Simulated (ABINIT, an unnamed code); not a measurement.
# AlGaN2 (P3m1): changed settings of a GW run in ABINIT, part 2 of 2

Aim: change inputs of a GW run on AlGaN2 (P3m1) and see what moves.

ABINIT 10.8.3.22 (patched build); LDA and many-body steps on it, plane waves. Known limits of the many-body steps: not at the basis limit; exchange with frozen shells missing; no spin-orbit coupling; coarse k mesh.

So far. Step 2 (Screening, 3×3×2 mesh, 41 bands, screening to 114.3 eV): Local fields lower ε∞ by 7 %. On a Γ-centred mesh this coarse the value itself is usually too large, while a short band sum pulls it down. Step 3 (Base): The gap on the mesh goes from 2.92 eV to 3.80 eV, a correction of +0.87 eV.

### 5. Exchange cutoff of one hartree

Level of this step: G0W0 on LDA, plane waves, norm-conserving pseudopotentials (ABINIT).

The input, run.abi:

```
acell 3*1.0 Angstrom
rprim 
  3.145282644058 -0.000000000015 0.000000000000
  -1.572641322016 2.723894671844 0.000000000000
  0.000000000000 0.000000000000 5.096893730000
ntypat 3
znucl 13 31 7
natom 4
typat 1 2 3 3
xred 
  0.000000000000 0.000000000000 0.999263770000
  0.666666666667 0.333333333333 0.497174210000
  0.666666666667 0.333333333333 0.111803640000
  0.000000000000 0.000000000000 0.628158390000
pp_dirpath "pseudos"
pseudos "Al.upf, Ga.upf, N.upf"
ecut 36
ngkpt 3 3 2
nshiftk 1
shiftk 0 0 0
kptopt 1
chksymbreak 0
istwfk *1
occopt 1
irdwfk 1
optdriver 4
nband 41
gwcalctyp 0
ecutsigx 1
symsigma 1
nkptgw 1
kptgw 
  0.0000000000 0.0000000000 0.0000000000
bdgw 
  12 15
ecuteps 4.2
irdscr 1
ppmodel 1
indata_prefix "in"
outdata_prefix "out"
tmpdata_prefix "tmp"
```

On the command line:

```sh
abinit run.abi > log
```

What it wrote:

```text
.Version 10.8.3.22 of ABINIT. v10.8.2 released Aug 2026.

 Symmetries : space group P3 m 1 (#156); Bravais hP (primitive hexag.)
[... echo of the input left out ...]
== DATASET  1 ==================================================================
-   mpi_nproc: 1, omp_nthreads: -1 (-1 if OMP is not activated)

--- !DatasetInfo
iteration_state: {dtset: 1, }
dimensions: {natom: 4, nkpt: 6, mband: 41, nsppol: 1, nspinor: 1, nspden: 1, mpw: 3066, }
cutoff_energies: {ecut:  36.0, pawecutdg:  -1.0, }
electrons: {nelect:   2.60000000E+01, charge:   0.00000000E+00, occopt:   1.00000000E+00, tsmear:   1.00000000E-02, }

 SIGMA: Calculation of the GW corrections

 Based on a program developped by R.W. Godby, V. Olevano, G. Onida, and L. Reining.
 Incorporated in ABINIT by V. Olevano, G.-M. Rignanese, and M. Torrent.
.Using double precision arithmetic ; gwpc =  8

[... cell and pseudopotentials left out ...]
--------------------------------------------------------------------------------

 ==== K-mesh for the wavefunctions ====
 Number of points in the irreducible wedge :     6
[... list of points left out ...]
 Together with  6 symmetry operations and time-reversal symmetry
 yields    18 points in the full Brillouin Zone.

 ==== Q-mesh for screening function ====
 Number of points in the irreducible wedge :     6
[... list of points left out ...]
 Together with  6 symmetry operations and time-reversal symmetry
 yields    18 points in the full Brillouin Zone.

 vcoul_init : cutoff-mode = AUXILIARY_FUNCTION
 q-points for optical limit:   1
     1)      0.000010    0.000020    0.000030
 setmesh: FFT mesh size selected  =    18x   18x   32
          total number of points  =        10368

 Number of electrons calculated from density =   26.0000; Expected =   26.0000
[...]
number of k-points in IBZ                           6
 number of q-points in IBZ                           6
 number of symmetry operations                       6
 number of k-points in BZ                           18
 number of q-points in BZ                           18
 number of frequencies for dSigma/dE                 9
 frequency step for dSigma/dE [eV]                0.25
 number of omega for Sigma on real axis              0
 max omega for Sigma on real axis  [eV]           0.00
 zcut for avoiding poles [eV]                     0.10

 EPSILON^-1 parameters (SCR file):
 dimension of the eps^-1 matrix on file            135
 dimension of the eps^-1 matrix used                23
 number of plane-waves for wavefunctions          3027
 number of bands                                    41
 number of q-points in IBZ                           6
 number of frequencies                               2
 number of real frequencies                          1
 number of imag frequencies                          1

 matrix elements of self-energy operator (all in [eV])

 Perturbative Calculation

--- !SelfEnergy_ee
iteration_state: {dtset: 1, }
kpoint     : [   0.000,    0.000,    0.000, ]
spin       : 1
KS_gap     :    2.921
QP_gap     :    3.183
Delta_QP_KS:    0.262
data: !SigmaeeData |
     Band     E0 <VxcDFT>   SigX SigC(E0)      Z dSigC/dE  Sig(E)    E-E0       E
       12   5.381 -17.816 -16.337   3.640   0.821  -0.217 -13.611   4.205   9.586
       13   5.381 -17.816 -16.337   3.640   0.821  -0.217 -13.611   4.205   9.586
       14   8.302 -13.907  -4.917  -3.646   0.836  -0.196  -9.439   4.467  12.769
       15  10.864 -12.213  -4.114  -3.894   0.839  -0.192  -8.684   3.529  14.394

== END DATASET(S) ==============================================================
================================================================================

 -outvars: echo values of variables after computation  --------
           etotal      0.0000000000E+00
            nband          41
             nkpt           6
          spgroup         156
 [... the other variables as echoed above ...]

 Calculation completed.
```

The run ended normally, though the input holds a fault or crude settings.

The fault put into this input: exchange cutoff of one hartree. It printed a gap of 3.18 eV, an artefact of the input.

### 6. Side by side

```
                                 run   mesh  bands  screening cutoff (eV)  DFT gap (eV)  gap on the mesh (eV)  direct (eV)  ε∞ used
                                base  3×3×2     41                  114.3         2.921                 3.795        3.795     6.60
smaller part of the screening matrix  3×3×2     41                   29.9         2.921                 3.740        3.740     6.60
```

### 7. Outcome

* base: 3.795 eV
* smaller part of the screening matrix: 3.740 eV
* known limits: not at the basis limit; exchange with frozen shells missing; no spin-orbit coupling; coarse k mesh

What this shows: Smaller part of the screening matrix: −0.055 eV against base (keys changed: ecuteps). Bands and cutoff are finite, so the gap is not at the basis limit. The miss can reach some tenths of an eV and take either sign; the mesh is an error of its own. In the G0W0 runs levels were corrected at 1 k point alone, so a gap called «on the mesh» is the least over those, and an edge elsewhere would be missed. The 3×3×2 mesh is coarse for this cell, which bears on the long-range parts of exchange and screening. The norm-conserving file of at least one element keeps a d shell over frozen s and p shells of the same row. Exchange with those shells is missing from the self-energy, an error of 0.3 to 0.9 eV in cases checked, whose sign depends on which edge lies on those atoms. The many-body steps are scalar-relativistic: spin-orbit coupling is not in them.

[Paths, hosts, dates, memory and timing lines, banners, echoed tables and standing remarks are left out of the program output.]

[Logs are printed without paths, hosts, clocks, repeated set-up lines and the standing remarks that a program may print on its own settings, such as how far it seeks lower states.]

[Runs of the session that timed out or met a known fault of the program may be left out.]

[Hosts, paths, dates, database ids (printed as entryN), source tags and the programs' standing remarks are cut or masked in the printed files.]

[G0W0 gaps are taken among the corrected bands and points alone; a level outside them can change the order at an edge.]

[Where the unnamed code stands beside ABINIT at settings called matched, ABINIT's density can come from a denser mesh and the files from another edition; pairs whose starting gaps differed by over 0.03 eV were left out, so agreement reads better than it is.]
